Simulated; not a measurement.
# Optical spectrum of BaSrCaN2 (model structure), level by level, part 2 of 2

Settings are changed, step by step, from a base run on BaSrCaN2 (model structure). The cell was made here by substitution or stacking, whether or not such a phase is known.

DFT, PBE, plane-wave PAW, default files, scalar-relativistic, independent-particle optical response without local fields.

So far. Step 5 (Line width, 0.03 eV): The strongest peak goes from 3.12 to 3.09 eV, at about the same cost.

**7. Settings drawn wide**

A run with unusual but legal settings.

File input.yaml:

```yaml
crystal:
  lattice:
    - [3.8009838564, 0.0, 0.0]
    - [-5.7014757846, 3.291748579, 0.0]
    - [0.0, 0.0, 34.8381950458]
  atoms:
    - { symbol: Ba, position: [0.0, 0.0, 0.387672283] }
    - { symbol: Sr, position: [0.0, 0.3333333333, 0.2292284531] }
    - { symbol: Ca, position: [0.0, 0.6666666667, 0.3058211224] }
    - { symbol: "N", position: [0.0, 0.0, 0.2611577258] }
    - { symbol: "N", position: [0.0, 0.3333333333, 0.3505182387] }
  periodic: [true, true, false]
kpoints:
  mp_grid: { grid: [18, 18, 1] }
scf:
  occupations: { method: fermi_dirac, width: 0.1 }
  mixing: { algorithm: broyden, beta: 0.3, ndim: 4 }
hamiltonian:
  xc: pbe
  pseudopotentials: { kind: paw }
output:
  optics:
    e_range: [0, 12]
    de: 0.05
    sigma: 0.1
    drude_damping: 0.1
    nscf_kmesh: { grid: [27, 27, 1] }
    bands: { spectra_wanted_up_to: 12 }
basis:
  ecutrho_ratio: 12
```

On the command line:

```console
> dft run input.yaml --threads 4 --pin off --max-ram 8192MiB --backend cpu --events-out ev --progress --plain --runs-dir out
```

Numbers of over 12 decimals in the logs are rounded to 6 here.

The program printed:

```text
[...]
Crystal: 5 atoms, lattice volume = 435.891 Å³
Basis set: ecut = 420 eV, 8541 PW (Γ)
Bands: 25, of which v1, the nominal top of the filled ones, is band 20 counted from 1 (19 counted from 0)
[...]
k-points: 37 of 324 (time reversal used)
[...]
SCF 1 converged in 19 iterations: F = -12080.995895 eV  dr2 = 9.62e-12
[...]
SCF converged after 19 iterations
[...]
Free energy (F): -12080.995895 eV
[...]
Fermi energy:    -2.156355 eV
[...]
(head of the table of spectra)
# intraband_term = drude
# n_periodic_directions = 2
[...]
# eps1_interband_at_0_completed(xx yy zz) = 10.391573 10.391573 6.234005
# k_sum = mesh_cells
# eps2_relative_error = 0.0005
# drude_weight_relative_error = 0.0039
# eps1_interband_at_0_relative_error = 0.0142
# f_sum_interband_n_eff(xx yy zz) = 30.685327 30.685327 30.660397
# f_sum_interband_n_eff_momentum_only(xx yy zz) = 30.675009 30.675009 30.596785
# fermi_ev = -2.156300
# fermi_mp_grid = 27 27 1
# fermi_mp_shift = 0 0 0
# occupation_method = fermi_dirac
# smearing_width_ev = 1e-1
# drude_damping_ev = 1e-1
[...]
# drude_plasma_energy_ev(xx yy zz) = 0.599424 0.599424 0.000000
# f_sum_intraband_n_eff(xx yy zz) = 0.113588 0.113588 0.000000
# f_sum_n_eff(xx yy zz) = 30.798915 30.798915 30.660397 of n_electrons = 40.000000
```

It took 5.1 min on 4 threads of Intel Xeon Platinum 8259CL at 2.50GHz (Skylake/Cascade Lake), shared host; peak memory 3.5 GiB; 17 min of CPU time.

Numbers from this step:

```
strongest absorbance peak                           : 3.123 eV
peak absorbance                                     : 15.29 %
bands summed                                        : 115
spectra valid up to                                 : 19.64 eV
program's estimate of the k-sum error in Im epsilon : 0.05 %
electrons in the f-sum                              : 30.80
```

The absorbance of the free sheet has structure finer than the step of the table below, so its rows give means over 0.25 eV, whole bins alone (the curve runs from 0.3 to 12 eV). Peaks (eV: height): base run 3.100: 15.2, 3.500: 14.8, 5.600: 10.7, 7.350: 13.8, 10.800: 5.14; settings drawn wide 3.100: 15.2, 3.500: 14.8, 5.600: 10.7, 7.350: 13.8, 10.800: 5.14.

The runs together. Table of absorbance of the free sheet by photon energy; means over each step:

| photon energy (eV) | base run (%) | settings drawn wide (%) |
| --- | --- | --- |
| 0.50 | 1.52 | 1.52 |
| 0.75 | 2.29 | 2.29 |
| 1.00 | 3.12 | 3.12 |
| 1.25 | 3.33 | 3.33 |
| 1.50 | 3.52 | 3.52 |
| 1.75 | 4.09 | 4.09 |
| 2.00 | 4.94 | 4.94 |
| 2.25 | 5.54 | 5.53 |
| 2.50 | 6.58 | 6.58 |
| 2.75 | 8.92 | 8.91 |
| 3.00 | 13.1 | 13.1 |
| 3.25 | 13.9 | 13.9 |
| 3.50 | 14.2 | 14.2 |
| 3.75 | 14.0 | 14.0 |
| 4.00 | 11.2 | 11.3 |
| 4.25 | 7.94 | 7.94 |
| 4.50 | 7.09 | 7.08 |
| 4.75 | 7.01 | 7.01 |
| 5.00 | 6.83 | 6.84 |
| 5.25 | 7.61 | 7.62 |
| 5.50 | 9.59 | 9.59 |
| 5.75 | 9.89 | 9.89 |
| 6.00 | 9.79 | 9.79 |
| 6.25 | 9.48 | 9.48 |
| 6.50 | 8.68 | 8.68 |
| 6.75 | 8.98 | 8.98 |
| 7.00 | 10.3 | 10.3 |
| 7.25 | 12.9 | 12.9 |
| 7.50 | 12.7 | 12.7 |
| 7.75 | 11.1 | 11.1 |
| 8.00 | 9.59 | 9.58 |
| 8.25 | 8.48 | 8.48 |
| 8.50 | 8.20 | 8.20 |
| 8.75 | 9.02 | 9.01 |
| 9.00 | 8.52 | 8.51 |
| 9.25 | 6.15 | 6.16 |
| 9.50 | 5.19 | 5.19 |
| 9.75 | 5.05 | 5.05 |
| 10.00 | 4.21 | 4.20 |
| 10.25 | 3.44 | 3.43 |
| 10.50 | 3.97 | 3.96 |
| 10.75 | 4.86 | 4.87 |
| 11.00 | 4.47 | 4.46 |
| 11.25 | 3.99 | 3.99 |
| 11.50 | 4.01 | 4.00 |
| 11.75 | 4.77 | 4.78 |

The strongest peak stays at 3.12 eV, at about the same cost.

**8. Functional PBEsol**

The cell stays as it is, so only the potential changes with the functional.

This step: DFT, PBEsol, plane-wave PAW, default files, scalar-relativistic, independent-particle optical response without local fields.

Edit input.yaml of step 7 so:

```diff
@@ -16,5 +16,4 @@
   occupations: { method: fermi_dirac, width: 0.1 }
-  mixing: { algorithm: broyden, beta: 0.3, ndim: 4 }
 hamiltonian:
-  xc: pbe
+  xc: pbesol
   pseudopotentials: { kind: paw }
@@ -28,3 +27 @@
     bands: { spectra_wanted_up_to: 12 }
-basis:
-  ecutrho_ratio: 12
```

The program printed:

```text
[...]
Crystal: 5 atoms, lattice volume = 435.891 Å³
Basis set: ecut = 420 eV, 8541 PW (Γ)
Bands: 25, of which v1, the nominal top of the filled ones, is band 20 counted from 1 (19 counted from 0)
[...]
k-points: 37 of 324 (time reversal used)
[...]
SCF 1 converged in 15 iterations: F = -11908.333507 eV  dr2 = 7.62e-12
[...]
SCF converged after 15 iterations
Free energy (F): -11908.333507 eV
[...]
Fermi energy:    -2.169753 eV
[...]
(head of the table of spectra)
# intraband_term = drude
# n_periodic_directions = 2
[...]
# eps1_interband_at_0_completed(xx yy zz) = 9.938465 9.938465 6.058504
# k_sum = mesh_cells
# eps2_relative_error = 0.0004
# drude_weight_relative_error = 0.0036
# eps1_interband_at_0_relative_error = 0.0137
# f_sum_interband_n_eff(xx yy zz) = 30.718236 30.718236 30.686807
# f_sum_interband_n_eff_momentum_only(xx yy zz) = 30.744723 30.744723 30.661005
# fermi_ev = -2.169698
# fermi_mp_grid = 27 27 1
# fermi_mp_shift = 0 0 0
# occupation_method = fermi_dirac
# smearing_width_ev = 1e-1
# drude_damping_ev = 1e-1
[...]
# drude_plasma_energy_ev(xx yy zz) = 0.585034 0.585034 0.000000
# f_sum_intraband_n_eff(xx yy zz) = 0.108200 0.108200 0.000000
# f_sum_n_eff(xx yy zz) = 30.826435 30.826435 30.686807 of n_electrons = 40.000000
```

Run time: 4.7 min. Hardware: 4 threads; peak memory 3.2 GiB.

Read-outs, printed or worked out from the files:

| Quantity | Value |
| --- | --- |
| strongest absorbance peak | 3.075 eV |
| peak absorbance | 16.03 % |
| spectra valid up to | 19.46 eV |
| program's estimate of the k-sum error in Im epsilon | 0.04 % |
| electrons in the f-sum | 30.83 |

The absorbance of the free sheet has structure finer than the step of the table below, so its rows give means over 0.5 eV, whole bins alone (the curve runs from 0.3 to 12 eV). Peaks (eV: height): base run 3.10: 15.2, 3.50: 14.8, 5.60: 10.7, 7.35: 13.8, 10.80: 5.14; functional PBEsol 3.10: 15.9, 5.60: 11.2, 7.40: 13.5, 10.80: 5.37.

The runs together. The absorbance of the free sheet by photon energy; means over each step:

| photon energy (eV) | base run (%) | functional PBEsol (%) |
| --- | --- | --- |
| 1.0 | 3.01 | 3.05 |
| 1.5 | 3.57 | 3.65 |
| 2.0 | 4.89 | 5.03 |
| 2.5 | 6.67 | 6.94 |
| 3.0 | 12.7 | 13.5 |
| 3.5 | 13.9 | 13.8 |
| 4.0 | 11.3 | 11.3 |
| 4.5 | 7.14 | 7.04 |
| 5.0 | 6.96 | 7.13 |
| 5.5 | 9.41 | 9.67 |
| 6.0 | 9.71 | 9.81 |
| 6.5 | 8.86 | 8.76 |
| 7.0 | 10.5 | 10.1 |
| 7.5 | 12.6 | 12.5 |
| 8.0 | 9.67 | 9.84 |
| 8.5 | 8.43 | 8.65 |
| 9.0 | 8.21 | 8.44 |
| 9.5 | 5.30 | 5.26 |
| 10.0 | 4.15 | 4.30 |
| 10.5 | 4.04 | 4.01 |
| 11.0 | 4.49 | 4.71 |
| 11.5 | 4.13 | 4.29 |

The strongest peak goes from 3.12 to 3.08 eV, at about the same cost.

**9. The ladder**

Missteps, static runs and runs along another axis are left out of this table.

Times are for 4 threads of Intel Xeon Platinum 8259CL at 2.50GHz (Skylake/Cascade Lake), shared host. The series side by side:

| no. | run | strongest absorbance peak (eV) | time | memory (GiB) |
| --- | --- | --- | --- | --- |
| 1 | spectrum | 3.124 | 4.9 min | 3.2 |
| 2 | line width, 0.03 eV | 3.091 | 4.7 min | 3.2 |
| 3 | settings drawn wide | 3.123 | 5.1 min | 3.5 |
| 4 | functional PBEsol | 3.075 | 4.7 min | 3.2 |

**10. What came out**

* strongest absorbance peak: 3.12 eV
* peak absorbance: 15.3 %

In words: In the base run the highest peak of the absorbance, the carriers’ rise at the lowest energies apart, is 15.3 % of normally incident light, at 3.12 eV (E ∥ x, up to 12 eV). In the base run ε includes the program's bounded estimate of what the bands above those summed add. The carriers' damping of 0.1 eV is typed, not computed; it shapes the response at the lowest energies. Spin-orbit coupling is left out of the base run although heavy atoms are present. In the base run the cell is 34.8 Å high, and the in-plane polarisability is (ε − 1) times that height over 4π; a run in another cell uses its own height. The gap is so small that the smearing puts carriers across it; at a true gap they would be absent, and excitons are missing too. The Fermi-Dirac width of 0.1 eV acts as an electron temperature of 1200 K in the carriers' term. Besides steps told in other documents, this task had 1 step that ran out of time; those not told in a step above aren't shown.

[Logs are printed without paths, hosts, clocks, repeated set-up lines and the standing remarks that a program may print on its own settings, such as how far it seeks lower states.]

[Hosts, paths, dates, database ids (printed as entryN), source tags and the programs' standing remarks are cut or masked in the printed files.]
